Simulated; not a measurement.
# Lattice dynamics of KI (Pm-3m), part 3 of 4

Task: relax KI (Pm-3m), then find its harmonic phonons.

DFT LDA, scalar-relativistic, plane waves, PAW; PAW set soft_1.

So far. Step 4 (Relaxing to small forces for the phonons): The forces vanish by symmetry and the pressure is -0.010 GPa, within the tolerances set. The cell now holds 35.00 Å³/atom. Step 5 (Zone-centre response): Before it was imposed, the acoustic sum rule was missed by 1.8e-5 eV/Å² and the charge sum rule by 6.6e-4 e. Small misses are needed for a sound result but don't prove that mesh and cutoff are converged. The lowest optical mode is real, 88.1 cm⁻¹. The relaxed cell has a = 4.121 Å (conventional setting).

## Step 6: The dispersion

Stability and thermal properties need the whole zone. Linear response on a 4×4×4 q mesh gives force constants as far as a supercell of that size would, and the tensors from the zone-centre run are typed in so that the long-range dipole term is interpolated apart.

The input, input.yaml:

```yaml
crystal:
  lattice:
    - [4.1212982308, 0.0, 0.0]
    - [0.0, 4.1212982308, 0.0]
    - [0.0, 0.0, 4.1212982308]
  atoms:
    - { symbol: K, position: [0.0, 0.0, 0.0] }
    - { symbol: I, position: [0.5, 0.5, 0.5] }
kpoints:
  mp_grid: { grid: [8, 8, 8] }
hamiltonian:
  xc: lda
  pseudopotentials: { kind: paw, paw: { folder: soft_1 }, xc_functional: pbe }
scf:
  occupations: { method: fixed }
output:
  eigenvalues: true
phonons:
  method: dfpt
  qmesh: [4, 4, 4]
  temperatures: { t_max: 1000, t_step: 50 }
  qpath:
    path:
      - [[0.0, 0.0, 0.0], [0.0, 0.5, 0.0], [0.5, 0.5, 0.0], [0.0, 0.0, 0.0], [0.5, 0.5, 0.5], [0.0, 0.5, 0.0]]
      - [[0.5, 0.5, 0.5], [0.5, 0.5, 0.0]]
    npoints: 10
  non_analytic_term:
    high_frequency_dielectric_tensor: [[3.5745, 0.0, 0.0], [0.0, 3.5745, 0.0], [0.0, 0.0, 3.5745]]
    born_effective_charges:
      - { species: K, tensor: [[1.2233, 0.0, 0.0], [0.0, 1.2233, 0.0], [0.0, 0.0, 1.2233]] }
      - { species: I, tensor: [[-1.2233, 0.0, 0.0], [0.0, -1.2233, 0.0], [0.0, 0.0, -1.2233]] }
    source: "zone-centre run at this cell"
```

On the command line:

```
dft run input.yaml --threads 4 --pin off --max-ram 10240MiB --backend cpu --events-out ev --progress --plain --runs-dir out
```

Numbers of over 12 decimals in the logs are rounded to 6 here.

The log of the run:

```text
[...]
Crystal: 2 atoms, lattice volume = 70.001 Å³
Basis set: ecut = 420 eV, 1357 PW (Γ), exchange–correlation on 60×60×60 points (8 copies of the dense FFT grid, shifted against one another)
Bands: 17, of which v1, the nominal top of the filled ones, is band 13 counted from 1 (12 counted from 0)
Symmetry: 48 space group operations
k-points: 35 of 512
[...]
SCF iter   1: F=—  HF=-8856.382676 eV  |F-HF|=—  |Δ(HF+E_count)|=         —  Δρ=4.63e-2  dr2=3.00e0  ethr=3.10e-3  ⟨swp⟩=4.2  Hψ=2695  notcnv=0  defer=51
[...]
SCF iter   9: F=-8855.113114 eV  HF=-8855.113114 eV  |F-HF|=1.09e-11  |Δ(HF+E_count)|=  4.07e-10  Δρ=1.23e-7  dr2=8.65e-12  ethr=1.00e-12  ⟨swp⟩=10.9  Hψ=4822  notcnv=0
SCF 1 converged in 9 iterations: F = -8855.113114 eV  dr2 = 8.65e-12
[...]
NSCF: frozen V_eff on 35 k-points
[...]
DFPT response loops at q = (0, 0, 0) (fractional): preconditioner auto → none (the input reference at scf.mixing.eps_inf says where Resta's filter doesn't serve); β = 0.50; Broyden in place of MSR1
[...]
SCF converged after 9 iterations
Free energy (F): -8855.113114 eV
[...]
Internal energy: -8855.113114 eV  (E = F + TS)
E sigma→0 (E₀):  -8855.113114 eV
Fermi energy:    4.893675 eV
[...]
--- Band table (eV; the first three rows and the last of 35) ---
  k-point 0: bands = [... 9 lower, -6.7266, 4.4536, 4.4536, 4.4536, 8.2159, 9.1788, 9.1788, 13.2545]
  k-point 1: bands = [... 9 lower, -6.6380, 3.9361, 4.4615, 4.4615, 8.6138, 9.2998, 9.6808, 13.1931]
  k-point 2: bands = [... 9 lower, -6.4459, 3.0228, 4.4802, 4.4802, 9.2894, 9.6569, 10.9225, 13.1282]
  k-point 34: bands = [... 9 lower, -6.0075, 2.8036, 2.8036, 2.8036, 10.3878, 10.3878, 10.3878, 13.9785]
--- Phonons (Γ-DFPT): 2 representative perturbations + reference (Σ response iterations 6) ---
  ASR residual: 1.722e-5 → 0.000e0 eV/Å²; symmetrization residual: 2.352e-6 eV/Å²
  ASR residual per site (eV/Å²): 9.23e-7 1.72e-5
  Γ frequencies (cm⁻¹): 0.00 0.00 0.00 88.12 88.12 88.12
--- Phonons (arbitrary-q DFPT): 10 irreducible q on the 4×4×4 mesh ---
  q = [0.0000, 0.0000, 0.0000] (star 1, of the zone-centre solve; hermiticity 5.51e-6, symmetrization 5.90e-11): -0.00 -0.00 -0.00 88.12 88.12 88.12
  q = [0.0000, 0.0000, 0.2500] (star 6, 4 solved perturbations in 640 linear systems a pass and spin channel, the states on 200 of 512 k-point pairs; hermiticity 3.28e-6, symmetrization 1.49e-11): 24.08 24.08 58.91 81.87 81.87 135.44
[...]
q = [0.0000, 0.2500, -0.5000] (star 12, 6 solved perturbations on 200 of 512 k-point pairs; hermiticity 3.07e-6, symmetrization 1.69e-13): 33.60 61.03 70.40 71.41 95.77 117.77
[...]
sum rule: each row above includes the acoustic sum rule's correction from the zone centre's row sums; it moved no ω² by more than (0.19 cm⁻¹)²
  mesh force constants: q→R imaginary residual 1.56e-18; ASR residual 1.722e-5 → 0.000e0 eV/Å²; symmetrization residual 6.661e-16 eV/Å²
  interpolated dispersion: 63 rows × 6 modes
  density of states and harmonic sums: on the 16×16×16 q-mesh, interpolated from the force constants of a 4×4×4 supercell (with the dipole–dipole term of supplied tensors)
  largest difference from the sums on the solved wave vectors: F 1.17e-2 eV, S 1.57e-5 and C_V 3.97e-6 eV/K
  zero-point energy: 0.028164 eV/cell   skipped modes (ω ≤ 0): 3   left out of the sums: 1.22e-4 of the cell's modes: C_V's classical limit lies that fraction below 3 k_B per atom; for a crystal, a wire or a layer, F and S can be off by more, and a phonons.interpolated_qmesh denser along its periods is the remedy for the sampling
```

Wall time 92 s (4 threads of Intel Xeon Platinum 8488C (Sapphire Rapids), shared host); peak memory 1.1 GiB; 5.8 min of CPU time.

Numbers from this step:

- sum-rule residual before enforcement: 1.72e-5 eV/Å²
- lowest frequency on the path: 0 cm⁻¹
- highest frequency on the path or at a solved wavevector: 137.5 cm⁻¹
- mean frequency: 75.7 cm⁻¹
- Debye temperature (second moment): 149 K
- logarithmic mean frequency: 70.4 cm⁻¹
- lowest mode on the q mesh (acoustic modes at Γ apart): 24.08 cm⁻¹
- zero-point energy per atom: 14.08 meV
- heat capacity at 300 K: 24.64 J/(mol atoms K)
- vibrational entropy at 300 K: 52.19 J/(mol atoms K)

Frequencies (cm⁻¹) solved at each irreducible wavevector; negative means imaginary. Frequencies by wavevector, by row:

```
q in reciprocal lattice units  star  mode 1  mode 2  mode 3  mode 4  mode 5  mode 6
                        0 0 0     1       0       0       0    88.1    88.1    88.1
                     0 0 0.25     6    24.1    24.1    58.9    81.9    81.9   135.4
                     0 0 -0.5     3    37.9    37.9    73.1    73.1    81.9   137.5
                  0 0.25 0.25    12    28.6    50.3    66.7    77.2    98.8   113.9
                  0 0.25 -0.5    12    33.6      61    70.4    71.4    95.8   117.8
                  0 -0.5 -0.5     3    28.1    65.7    65.7    69.7   108.4   108.4
               0.25 0.25 0.25     8    54.5    54.5    66.9    94.2    94.2   101.4
               0.25 0.25 -0.5    12    58.9    59.5    68.7    88.5    94.4   109.4
               0.25 -0.5 -0.5     6    57.5    68.7    68.7      88   105.4   105.4
               -0.5 -0.5 -0.5     1    71.6    71.6    71.6   102.4   102.4   102.4
```

Interpolated from a 4×4×4 q mesh, with the LO-TO term (at Γ the limit along the path; where Γ stands inside the path, tables give the limit on arrival). Phonon branches along the path, in cm⁻¹:

```
    point  branch 1  branch 2  branch 3  branch 4  branch 5  branch 6
        Γ         0         0         0        88        88       133
  halfway        24        24        59        82        82       135
        X        38        38        73        73        82       138
  halfway        34        61        70        71        96       118
        M        28        66        66        70       108       108
  halfway        29        50        67        77        99       114
        Γ         0         0         0        88        88       133
  halfway        54        54        67        94        94       101
        R        72        72        72       102       102       102
  halfway        59        60        69        88        94       109
        X        38        38        73        73        82       138
jump to R        72        72        72       102       102       102
  halfway        58        69        69        88       105       105
        M        28        66        66        70       108       108
```

The phonon branches as a text plot (rows in cm⁻¹):

```
    135 |*********               **                     **
    129 |         *             *  **                  *
    123 |          *           *                      *
    117 |                     *      **              *
    112 |           ***      *         *            *
    106 |            ********                    ***       ******
    100 |           *      ***          ***********       *
     95 |                     **       ****       ***      **
     89 |**       **            *******             ***      *
     83 |  **  ***            **                     * ***
     77 |    **              *                        **      *
     72 |     ***************               ******** ********  **
     66 |    *      ******   *          *****    ****      * ****
     60 |   *             *   *        * **        **       **
     54 |          *       **           *            *
     49 |         *          *       ***              *
     43 |                     **                       *      *
     37 |  *   *****                ***                 **     *
     32 |     *     *** *****  **                               *
     26 | * **         *     **     *
     20 |                      **  *
     14 |* *                    ** *
      9 | *                      *
      3 |*                        *
         Γ      X      M          Γ            R        X|R     M
```

Tetrahedra on a 16×16×16 mesh, mean over bins of 2 cm-1. Interpolated from a 4×4×4 q mesh. The phonon density of states by wavenumber; read off at these points:

```
wavenumber (cm⁻¹)  phonon density of states (1/cm⁻¹/cell)
              1.0                                  1.0e-5
              5.0                                  2.6e-4
              9.0                                 0.00102
             13.0                                 0.00228
             15.0                                 0.00341
             19.0                                 0.00653
             23.0                                  0.0101
             27.0                                  0.0158
             31.0                                  0.0405
             35.0                                  0.0556
             37.0                                  0.0568
             41.0                                  0.0447
             45.0                                  0.0426
             49.0                                  0.0417
             53.0                                  0.0456
             57.0                                  0.0476
             59.0                                  0.0551
             63.0                                  0.0646
             67.0                                  0.0897
             69.0                                   0.225
             71.0                                   0.162
             75.0                                  0.0610
             79.0                                  0.0568
             81.0                                  0.0598
             85.0                                  0.0661
             89.0                                  0.0630
             93.0                                  0.0617
             97.0                                  0.0583
            101.0                                  0.0642
            103.0                                  0.0817
            107.0                                  0.0795
            111.0                                  0.0358
            115.0                                  0.0262
            119.0                                  0.0227
            123.0                                  0.0206
            125.0                                  0.0200
            129.0                                  0.0194
            133.0                                  0.0146
            137.0                                 0.00184
```

The partial phonon density of states has structure finer than the step of the table below, so its rows give means over 5 cm⁻¹, whole bins alone (the curve runs from -10 to 152 cm⁻¹). Peaks (cm⁻¹: height): I 35.7: 0.0540, 46.9: 0.0501, 57.1: 0.0589, 69.3: 0.131; K 87.6: 0.0571, 104.8: 0.0724.

Phonopy on the run's constants, 13x13x13 mesh, Gaussian sigma 2.0 cm-1. Interpolated from a 4×4×4 q mesh. Partial phonon density of states against wavenumber; means over each step; values in 1/cm⁻¹/cell:

```
wavenumber (cm⁻¹)        I        K
               -5   2.3e-5   6.4e-6
                0   1.7e-4   5.1e-5
                5   4.7e-4   1.4e-4
               10  0.00120   3.5e-4
               15  0.00269   7.3e-4
               20  0.00602  0.00154
               25   0.0131  0.00274
               30   0.0294  0.00336
               35   0.0499  0.00364
               40   0.0402  0.00373
               45   0.0439  0.00377
               50   0.0333  0.00301
               55   0.0467  0.00447
               60   0.0493  0.00502
               65   0.0811   0.0110
               70    0.109   0.0394
               75   0.0254   0.0515
               80  0.00944   0.0511
               85   0.0124   0.0499
               90   0.0114   0.0493
               95   0.0101   0.0517
              100  0.00782   0.0575
              105  0.00695   0.0696
              110  0.00339   0.0455
              115  0.00133   0.0263
              120  0.00123   0.0192
              125  0.00159   0.0191
              130  0.00172   0.0156
              135   7.7e-4  0.00966
              140   5.2e-5  0.00113
              145        0   6.5e-6
```

Second derivatives of the energy by pair, one row for each kind of neighbour of each atom listed. Each entry sums the pair over the periodic images of the supercell that the q mesh stands for, and in a polar crystal it holds the long-range dipole part too. Force constants by pair, by row:

```
atom  neighbour  distance (Å)  third of the trace (eV/Å²)  along the pair's line (eV/Å²)
  K1     itself             0                       1.293                              –
  K1          I         3.569                     -0.1408                        -0.2741
  K1          K         4.121                     -0.0145                        -0.2431
  K1          K         5.828                    -4.00e-4                        -0.0602
  K1          I         6.834                       0.004                         0.0418
  K1          K         7.138                     -0.0188                        -0.0557
  I2     itself             0                       1.786                              –
  I2          K         3.569                     -0.1408                        -0.2741
  I2          I         4.121                     -0.1066                        -0.5127
  I2          I         5.828                     4.00e-4                        -0.0397
  I2          K         6.834                       0.004                         0.0418
  I2          I         7.138                     -0.0065                        -0.0327
```

Harmonic thermodynamic functions per atom, from the density of states. Interpolated from a 4×4×4 q mesh. Thermodynamic functions, by row:

```
T (K)  F_vib (meV/atom)  S (J/mol-atom/K)  C_V (J/mol-atom/K)
    0             14.08                 0                   0
   50             11.83             12.04               16.91
  100              1.73             25.96               22.41
  200            -34.48             42.26               24.26
  300            -83.76             52.19               24.64
  400            -141.7             59.29               24.77
  500            -206.1             64.83               24.83
  600            -275.7             69.36               24.86
  700            -349.7             73.19               24.88
  800            -427.3             76.52                24.9
  900            -508.1             79.45               24.91
 1000            -591.9             82.07               24.91
```

Harmonic mean-square displacement, third of the trace. Interpolated from a 4×4×4 q mesh. Mean square displacements, by row:

```
T (K)  K1 U_eq (Å²)  I2 U_eq (Å²)
    0       0.00505        0.0026
  100       0.01104         0.009
  300       0.03045       0.02616
  600       0.06038       0.05215
```

Symmetry leaves 10 wavevectors to solve. The lowest mode among them, the acoustic zeros apart, lies at q = (0, 0, 0.25) and is real, 24.1 cm⁻¹.

(Part 3 of 4 ends here.)

[Logs are printed without paths, hosts, clocks, repeated set-up lines and the standing remarks that a program may print on its own settings, such as how far it seeks lower states.]

[Hosts, paths, dates, database ids (printed as entryN), source tags and the programs' standing remarks are cut or masked in the printed files.]
